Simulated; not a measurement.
# What other settings do to the phonons of CsO (Immm), part 2 of 3

Wanted: the effect of changed and faulty phonon settings on CsO (Immm).

DFT LDA, scalar-relativistic, plane waves, PAW.

So far. Step 2 (Linear response at the zone centre): Before it was imposed, the acoustic sum rule was missed by 1.2e-5 eV/Å² and the charge sum rule by 9.2e-4 e. Small misses are needed for a sound result but don't prove that mesh and cutoff are converged. The lowest optical mode is real, 75.2 cm⁻¹.

### 3. Test: Fermi-Dirac smearing 0.25 eV

The change under test: Fermi-Dirac smearing 0.25 eV. Smearing changes how the states near the Fermi level or the gap screen a displacement. Against the base run the input also has a 2×2×2 q mesh and no Raman tensors.

The input, input.yaml:

```yaml
crystal:
  lattice:
    - [-2.0928214921, 3.1030796914, 3.6488005747]
    - [2.0928214921, -3.1030796914, 3.6488005747]
    - [2.0928214921, 3.1030796914, -3.6488005747]
  atoms:
    - { symbol: Cs, position: [0.7481859745, 0.7481859745, 0.0] }
    - { symbol: Cs, position: [0.2518140255, 0.2518140255, 0.0] }
    - { symbol: O, position: [0.6177142476, 0.0, 0.6177142476] }
    - { symbol: O, position: [0.3822857524, 0.0, 0.3822857524] }
kpoints:
  mp_grid: { grid: [8, 8, 8] }
hamiltonian:
  xc: lda
scf:
  occupations: { method: fermi_dirac, width: 0.25 }
output:
  eigenvalues: true
phonons:
  method: dfpt
  dielectric: true
  rigid_motions: translations
  qmesh: [2, 2, 2]
  temperatures: { t_max: 1000, t_step: 50 }
  qpath:
    path:
      - [[0.0, 0.0, 0.0], [0.5, 0.5, -0.5], [0.33224398, 0.66775602, -0.33224398]]
      - [[-0.33224398, 0.33224398, 0.33224398], [0.0, 0.0, 0.0], [0.43081132, -0.43081132, 0.43081132]]
      - [[0.56918868, 0.43081132, -0.43081132], [0.5, 0.5, -0.5]]
      - [[0.0, 0.0, 0.0], [0.0, 0.5, 0.0], [0.25, 0.25, 0.25], [0.5, 0.0, 0.0], [0.0, 0.0, 0.0], [0.0, 0.0, 0.5], [0.25, 0.25, 0.25]]
    npoints: 10
```

Launch:

```
$ dft run input.yaml --threads 4 --pin off --max-ram 7168MiB --backend cpu --events-out ev --progress --plain --runs-dir out
```

Numbers of over 12 decimals in the logs are rounded to 6 here.

Output:

```text
Warning: phonons: the dynamical matrix that this run interpolates holds no multipole term above the dipole-dipole one, and a site of this crystal is no centre of inversion, so its interpolated transverse optical and acoustic branches and sound speeds can stay off near Gamma, and the density of states and the thermodynamics with them. What a run solves at a wave vector of phonons.qpoints, Gamma apart, where the deck admits one, is free of this, and under fd what a larger phonons.supercell samples
band count auto-derived: 20 (N_el = 30.0; filled up to band 15; 19 by the electrons, moments and atoms)
Engine: dft, aarch64-unknown-linux-gnu
Pseudopotentials: kind: paw
Pseudopotential: Cs, paw, valence charge 9, recommended cutoff 420 eV (normal), Cs.paw
Pseudopotential: O, paw, valence charge 6, recommended cutoff 420 eV (normal), O.paw
Functional definition: SPW92
  exchange = slater_x
  correlation = pw_c
Crystal: 4 atoms, lattice volume = 94.784 Å³
Basis set: ecut = 420 eV, 1849 PW (Γ), exchange–correlation on 72×72×72 points (8 copies of the dense FFT grid, shifted against one another)
Bands: 20, of which v1, the nominal top of the filled ones, is band 15 counted from 1 (14 counted from 0)
Symmetry: 8 space group operations
k-points: 260 of 512 (irreducible under 1 space group operation, time reversal used)
Non-local potential: Cs, projectors of the file, l = 0: 3, l = 1: 2, l = 2: 2, l = 3: 2
Non-local potential: O, projectors of the file, l = 0: 2, l = 1: 2, l = 2: 1
PAW form: soft (Blöchl's): semilocal exchange-correlation on the pseudo side does not see the compensation charge
PAW frozen core: Cs, regenerated for the run's functional, and the local potential with it (the file was generated under x = pbe(κ = 0.804, μ = 0.219515), c = pbe(β = 0.066725))
PAW frozen core: O, regenerated for the run's functional, and the local potential with it (the file was generated under x = pbe(κ = 0.804, μ = 0.219515), c = pbe(β = 0.066725))
PAW one-centre angular grid: Cs, 194 points (default); XC on 64 Gauss nodes
PAW one-centre angular grid: O, 110 points (default); XC on 64 Gauss nodes
Initial density: superposition of atomic densities (neutral atoms: chi_scale 0, normalization atom), corrected by the library's trained network
Initial wavefunctions: pseudopotential atomic-orbital guess
Functional: x = slater, c = lda
SCF iter   1: F=—  HF=-12119.839331 eV  |F-HF|=—  |Δ(HF+E_count)|=         —  Δρ=1.62e-2  dr2=2.75e-1  ethr=1.77e-3  ⟨swp⟩=5.4  Hψ=27054  notcnv=0
preconditioner: auto → none  [insulator: Δε(μ)=1.348 eV  Ē_g=10.630 eV  σ=0.250 eV  W_gap=0.87  n_scr=16 (ndim 8)  ℏωp=18.7 eV  f_vac=0.069  D(μ)=0.11/eV (n_scr^D=0)  ε∞_Penn≈4.1]
SCF iter   2: F=—  HF=-12119.832292 eV  |F-HF|=—  |Δ(HF+E_count)|=   7.04e-3  Δρ=1.57e-2  dr2=2.25e-1  ethr=9.16e-4  ⟨swp⟩=2.2  Hψ=11722  notcnv=0
SCF iter   3: F=—  HF=-12119.776291 eV  |F-HF|=—  |Δ(HF+E_count)|=   5.60e-2  Δρ=2.01e-3  dr2=1.75e-3  ethr=7.49e-4  ⟨swp⟩=2.0  Hψ=8700  notcnv=0
SCF iter   4: F=—  HF=-12119.776026 eV  |F-HF|=—  |Δ(HF+E_count)|=   2.65e-4  Δρ=4.70e-4  dr2=1.83e-4  ethr=5.83e-6  ⟨swp⟩=2.2  Hψ=9910  notcnv=0
SCF iter   5: F=—  HF=-12119.775996 eV  |F-HF|=—  |Δ(HF+E_count)|=   3.00e-5  Δρ=5.84e-5  dr2=2.24e-6  ethr=6.09e-7  ⟨swp⟩=2.3  Hψ=7110  notcnv=0
SCF iter   6: F=—  HF=-12119.775997 eV  |F-HF|=—  |Δ(HF+E_count)|=   6.38e-7  Δρ=1.48e-5  dr2=2.37e-7  ethr=7.48e-9  ⟨swp⟩=2.4  Hψ=9154  notcnv=0
SCF iter   7: F=—  HF=-12119.775996 eV  |F-HF|=—  |Δ(HF+E_count)|=   5.77e-8  Δρ=2.86e-6  dr2=5.84e-9  ethr=7.88e-10  ⟨swp⟩=2.3  Hψ=8222  notcnv=0
SCF iter   8: F=—  HF=-12119.775996 eV  |F-HF|=—  |Δ(HF+E_count)|=   1.04e-9  Δρ=4.49e-7  dr2=1.69e-10  ethr=1.95e-11  ⟨swp⟩=2.2  Hψ=7898  notcnv=0
SCF iter   9: F=-12119.775996 eV  HF=-12119.775996 eV  |F-HF|=1.82e-12  |Δ(HF+E_count)|=  3.09e-11  Δρ=3.47e-8  dr2=9.29e-13  ethr=1.00e-12  ⟨swp⟩=6.1  Hψ=24423  notcnv=0
SCF 1 converged in 9 iterations: F = -12119.775996 eV  dr2 = 9.29e-13
[...]
Step failed. What follows is not a result of the run: it is the report of the last solve that finished, which converged after 9 SCF iterations.
Free energy (F): -12119.775996 eV
Harris-Foulkes:  -12119.775996 eV  (|F-HF|=1.82e-12)
Internal energy: -12119.752530 eV  (E = F + TS)
E sigma→0 (E₀):  -12119.764263 eV
Entropy (-TS):   -0.023466 eV (-5.867 meV/atom)
Fermi energy:    8.399399 eV
--- Per-component energies (eV) ---
  E_band       = -67.206481
  E_kinetic    = 635.429031
  E_local      = -1347.753636  (includes V_loc(G=0)·N_el)
  E_nonlocal   = 165.530922
  E_hartree    = 520.426930
  E_xc         = -493.377535
  E_vxc        = -443.308545  (∫ρ·V_xc dr)
  E_paw        = -10098.468684  (= ΣΔE_a)
  E_vpaw       = -117.962927  (= ΣTr[D̂ρ^β])
  E_aug_tail   = 0.004843  (compensation charges beyond the density's cutoff)
  E_ewald      = -1502.279357
  E_core_change = 0.734955  (= ΣΔE_core)
  E_smearing   = -0.023466  (= −TS)
  E_closure    = 0.000000  (closes the sum)
  Σ components = -12119.775996   (vs F -12119.775996, Δ=0.00e0)
--- Band table (eV; the first three rows and the last of 260) ---
  k-point 0: bands = [... 11 lower, 3.1585, 3.2636, 6.5235, 7.4614, 9.2842, 9.5769, 10.1766, 11.5875, ... 1 higher]
  k-point 1: bands = [... 11 lower, 3.1833, 3.3994, 6.5360, 7.3584, 9.4279, 10.0904, 10.4544, 11.8304, ... 1 higher]
  k-point 2: bands = [... 11 lower, 3.2975, 3.6251, 6.5630, 7.0609, 9.8396, 10.6283, 11.2550, 11.7786, ... 1 higher]
  k-point 259: bands = [... 11 lower, 3.0124, 3.5770, 6.6247, 6.8436, 9.2478, 11.2509, 11.3055, 11.4162, ... 1 higher]
End of that report.
Error: Γ-DFPT ε∞ and Z* are undefined for a ground state with partly filled bands, as here, since free carriers in a crystal screen a static homogeneous field. In a gapped crystal the cause is smearing tails, as with the default Fermi–Dirac width of 0.1 eV at gaps under some 2 eV. If the crystal has a gap, set `scf.occupations.method: fixed`, or, in a phonon run without `phonons.dynamical_quadrupoles`, leave `phonons [...]
```

Elapsed: 21 s, on 4 threads of Arm Neoverse N1, shared host; peak memory 0.64 GiB.

The run ended with an error after its SCF cycle had converged; no result of it is taken.

### 4. Test: Gaussian smearing 0.01 eV

The change under test: Gaussian smearing 0.01 eV. Smearing changes how the states near the Fermi level or the gap screen a displacement. Against the base run the input also has a 2×2×2 q mesh and no Raman tensors.

Edit input.yaml of step 3 so:

```diff
@@ -15,3 +15,3 @@
 scf:
-  occupations: { method: fermi_dirac, width: 0.25 }
+  occupations: { method: gaussian, width: 0.01 }
 output:
```

Output:

```text
[...]
Crystal: 4 atoms, lattice volume = 94.784 Å³
Basis set: ecut = 420 eV, 1849 PW (Γ), exchange–correlation on 72×72×72 points (8 copies of the dense FFT grid, shifted against one another)
Bands: 19, of which v1, the nominal top of the filled ones, is band 15 counted from 1 (14 counted from 0)
Symmetry: 8 space group operations
k-points: 260 of 512 (irreducible under 1 space group operation, time reversal used)
[...]
SCF iter   1: F=—  HF=-12119.832113 eV  |F-HF|=—  |Δ(HF+E_count)|=         —  Δρ=1.57e-2  dr2=2.55e-1  ethr=1.77e-3  ⟨swp⟩=6.7  Hψ=28815  notcnv=0
[...]
SCF iter   9: F=-12119.772318 eV  HF=-12119.772318 eV  |F-HF|=3.64e-12  |Δ(HF+E_count)|=  2.73e-11  Δρ=3.39e-8  dr2=9.13e-13  ethr=1.00e-12  ⟨swp⟩=6.0  Hψ=23684  notcnv=0
SCF 1 converged in 9 iterations: F = -12119.772318 eV  dr2 = 9.13e-13
[...]
NSCF: frozen V_eff on 4 k-points
[...]
Bands: 16, of which v1, the nominal top of the filled ones, is band 15 counted from 1 (14 counted from 0)
k-points: 94 of 512
[...]
Eigensolver: Dense (94 Hₖ)
SCF iter   1: F=—  HF=-12119.774626 eV  |F-HF|=—  |Δ(HF+E_count)|=         —  Δρ=4.32e-4  dr2=3.38e-5  ethr=1.00e-1
[...]
SCF iter   4: F=-12119.774612 eV  HF=-12119.774612 eV  |F-HF|=1.29e-8  |Δ(HF+E_count)|=   2.48e-6  Δρ=1.33e-5  dr2=6.04e-8  ethr=3.14e-8
SCF 1 converged in 4 iterations: F = -12119.774612 eV  dr2 = 6.04e-8
[...]
SCF converged after 9 iterations
Free energy (F): -12119.772318 eV
[...]
Internal energy: -12119.772318 eV  (E = F + TS)
E sigma→0 (E₀):  -12119.772318 eV
Fermi energy:    8.322419 eV
[...]
--- Band table (eV; the first three rows and the last of 260) ---
  k-point 0: bands = [... 11 lower, 3.1673, 3.2735, 6.5333, 7.4741, 9.2864, 9.5805, 10.1774, 11.5893]
  k-point 1: bands = [... 11 lower, 3.1923, 3.4095, 6.5456, 7.3710, 9.4310, 10.0932, 10.4557, 11.8319]
  k-point 2: bands = [... 11 lower, 3.3067, 3.6354, 6.5725, 7.0729, 9.8434, 10.6299, 11.2572, 11.7835]
  k-point 259: bands = [... 11 lower, 3.0234, 3.5864, 6.6367, 6.8545, 9.2495, 11.2526, 11.3141, 11.4168]
[...]
ASR residual: 1.311e-5 → 0.000e0 eV/Å²; symmetrization residual: 9.348e-6 eV/Å²
  ASR residual per site (eV/Å²): 1.31e-5 1.31e-5 1.24e-5 1.24e-5
[...]
ε∞ (high-frequency dielectric tensor):
        3.379694     0.000000     0.000000
        0.000000     3.516383    -0.000000
        0.000000    -0.000000     3.421758
  ε⁰ (static dielectric tensor: ions relaxed, cell fixed):
        7.123033    -0.000000     0.000000
       -0.000000     8.146172    -0.000000
        0.000000    -0.000000     7.339035
  ε⁰ − ε∞ (ionic part):
        3.743338    -0.000000     0.000000
       -0.000000     4.629789    -0.000000
        0.000000    -0.000000     3.917277
[...]
Born effective charges Z* (e; rows j = field, columns β = displacement):
    site 0:
         1.44896   -0.00000    0.00000
         0.00000    1.31073   -0.00000
         0.00000    0.00000    1.37342
    site 1:
         1.44896   -0.00000    0.00000
         0.00000    1.31073   -0.00000
         0.00000    0.00000    1.37342
    site 2:
        -1.44896    0.00000   -0.00000
        -0.00000   -1.31073    0.00000
        -0.00000   -0.00000   -1.37342
    site 3:
        -1.44896   -0.00000   -0.00000
        -0.00000   -1.31073    0.00000
        -0.00000   -0.00000   -1.37342
  Z* charge neutrality: 8.518e-4 e pre-enforcement
  solved inside a basis spanned on kpoints, on 8×8×8 k-points, its susceptibility summed on 8×12×12: ε∞ is read to err by 9.3e-3, Z* by 9.8e-3 e (field_mesh: kpoints solves on kpoints); Z* is corrected for what the basis lacks
  optical modes at Γ without the LO–TO term, one row a degenerate level:
      ω (cm⁻¹)  modes    IR ((D/Å)²/amu)
         75.22      1             0.0000
         87.75      1             0.0000
        104.32      1             0.0000
        164.26      1             5.5512
        165.67      1             0.0000
        187.11      1             6.0950
        201.94      1             6.7838
        279.22      1             0.0000
        868.11      1             0.0000
  optical modes at Γ + LO–TO along q̂ = [1.0000, 0.0000, 0.0000]:
      ω (cm⁻¹)  modes    IR ((D/Å)²/amu)
         75.22      1             0.0000
         87.75      1             0.0000
        104.32      1             0.0000
        164.26      1             5.5512
        165.67      1             0.0000
        187.11      1             6.0950
        279.22      1             0.0000
        293.17      1             6.7838
        868.11      1             0.0000
  optical modes at Γ + LO–TO along q̂ = [0.0000, 1.0000, 0.0000]:
      ω (cm⁻¹)  modes    IR ((D/Å)²/amu)
         75.22      1             0.0000
[...]
250.01      1             5.5512
        279.22      1             0.0000
        868.11      1             0.0000
  optical modes at Γ + LO–TO along q̂ = [0.0000, 0.0000, 1.0000]:
      ω (cm⁻¹)  modes    IR ((D/Å)²/amu)
         75.22      1             0.0000
         87.75      1             0.0000
        104.32      1             0.0000
        164.26      1             5.5512
        165.67      1             0.0000
        201.94      1             6.7838
        274.03      1             6.0950
        279.22      1             0.0000
        868.11      1             0.0000
--- Phonons (arbitrary-q DFPT): 5 irreducible q on the 2×2×2 mesh ---
  q = [0.0000, 0.0000, 0.0000] (star 1, of the zone-centre solve; hermiticity 4.42e-7, symmetrization 3.98e-7): -0.00 0.00 0.00 75.22 87.75 104.32 164.26 165.67 187.11 201.94 279.22 868.11
  q = [0.0000, 0.0000, -0.5000] (star 2, 6 solved perturbations in 900 linear systems a pass and spin channel, the states on 260 of 512 k-point pairs; hermiticity 2.12e-5, symmetrization 9.45e-6): 35.19 57.41 62.72 70.14 87.90 105.31 155.51 167.84 190.40 262.16 285.05 863.84
[...]
q = [0.0000, -0.5000, -0.5000] (star 2, 6 solved perturbations on 150 of 512 k-point pairs; hermiticity 7.70e-8, symmetrization 6.07e-9): 30.26 54.17 71.33 75.30 78.03 91.20 160.21 161.04 197.51 245.20 284.59 864.97
[...]
sum rule: each row above includes the acoustic sum rule's correction from the zone centre's row sums; it moved no ω² by more than (0.46 cm⁻¹)²
  mesh force constants: q→R imaginary residual 1.27e-18; ASR residual 1.311e-5 → 0.000e0 eV/Å²; symmetrization residual 3.109e-15 eV/Å²
  interpolated dispersion: 116 rows × 12 modes
  density of states and harmonic sums: on the 14×18×18 q-mesh, interpolated from the force constants of a 2×2×2 supercell (with the dipole–dipole term)
  largest difference from the sums on the solved wave vectors: F 1.36e-1 eV, S 1.78e-4 and C_V 4.20e-5 eV/K
  zero-point energy: 0.144327 eV/cell   skipped modes (ω ≤ 0): 28, of them read as no rigid motion or as one in doubt: 25 (1.080e-2 modes/cell left out, lowest -8.50 cm⁻¹)   left out of the sums: 9.55e-4 of the cell's modes: C_V's classical limit lies that fraction below 3 k_B per atom; for a crystal, a wire or a layer, F and S can be off by more, and a phonons.interpolated_qmesh denser along its periods is the remedy for the sampling
```

Run time: 12 min. Hardware: 4 threads; peak memory 2.5 GiB.

Numbers from this step:

* sum-rule residual before enforcement: 1.31e-5 eV/Å²
* miss of the charge sum rule: 8.52e-4 e
* estimated error of the dielectric tensor: 0.009316
* estimated error of the Born charges: 0.009837 e
* lowest frequency on the path: -9.608 cm⁻¹
* highest frequency on the path or at a solved wavevector: 868.1 cm⁻¹
* lowest mode on the q mesh (acoustic modes at Γ apart): -7.81 cm⁻¹

Frequencies (cm⁻¹) solved at each irreducible wavevector; negative means imaginary. Frequencies by wavevector, by row:

| q in reciprocal lattice units | star | mode 1 | mode 2 | mode 3 | mode 4 | mode 10 | mode 11 | mode 12 |
| --- | --- | --- | --- | --- | --- | --- | --- | --- |
| 0 0 0 | 1 | 0 | 0 | 0 | 75.2 | 201.9 | 279.2 | 868.1 |
| 0 0 -0.5 | 2 | 35.2 | 57.4 | 62.7 | 70.1 | 262.2 | 285.1 | 863.8 |
| 0 -0.5 0 | 2 | 49.5 | 61.4 | 68.4 | 74 | 244.1 | 284 | 863.7 |
| 0 -0.5 -0.5 | 2 | 30.3 | 54.2 | 71.3 | 75.3 | 245.2 | 284.6 | 865 |
| -0.5 -0.5 -0.5 | 1 | -7.8 | 30.2 | 46.7 | 62.1 | 258 | 291.2 | 862.2 |

Without the LO-TO term. Patterns of degenerate modes are one choice out of their space. The modes at Γ (shares of kinetic energy by element, %):

| mode | frequency (cm⁻¹) | symmetry | Cs % | O % |
| --- | --- | --- | --- | --- |
| 1 | 0.0 | acoustic | 89 | 11 |
| 2 | 0.0 | acoustic | 89 | 11 |
| 3 | 0.0 | acoustic | 89 | 11 |
| 4 | 75.2 | B2g | 100 | 0 |
| 5 | 87.8 | B3g | 99 | 1 |
| 6 | 104.3 | Ag | 100 | 0 |
| 7 | 164.3 | B2u | 11 | 89 |
| 8 | 165.7 | B3g | 1 | 99 |
| 9 | 187.1 | B1u | 11 | 89 |
| 10 | 201.9 | B3u | 11 | 89 |
| 11 | 279.2 | B1g | 0 | 100 |
| 12 | 868.1 | Ag | 0 | 100 |

With Gaussian smearing 0.01 eV the modes at Γ move by less than 0.1 cm⁻¹. The gap is many times the width, so the smearing changes the occupations by next to nothing.

(Continued in part 3 of 3.)

[Logs are printed without paths, hosts, clocks, repeated set-up lines and the standing remarks that a program may print on its own settings, such as how far it seeks lower states.]

[Hosts, paths, dates, database ids (printed as entryN), source tags and the programs' standing remarks are cut or masked in the printed files.]
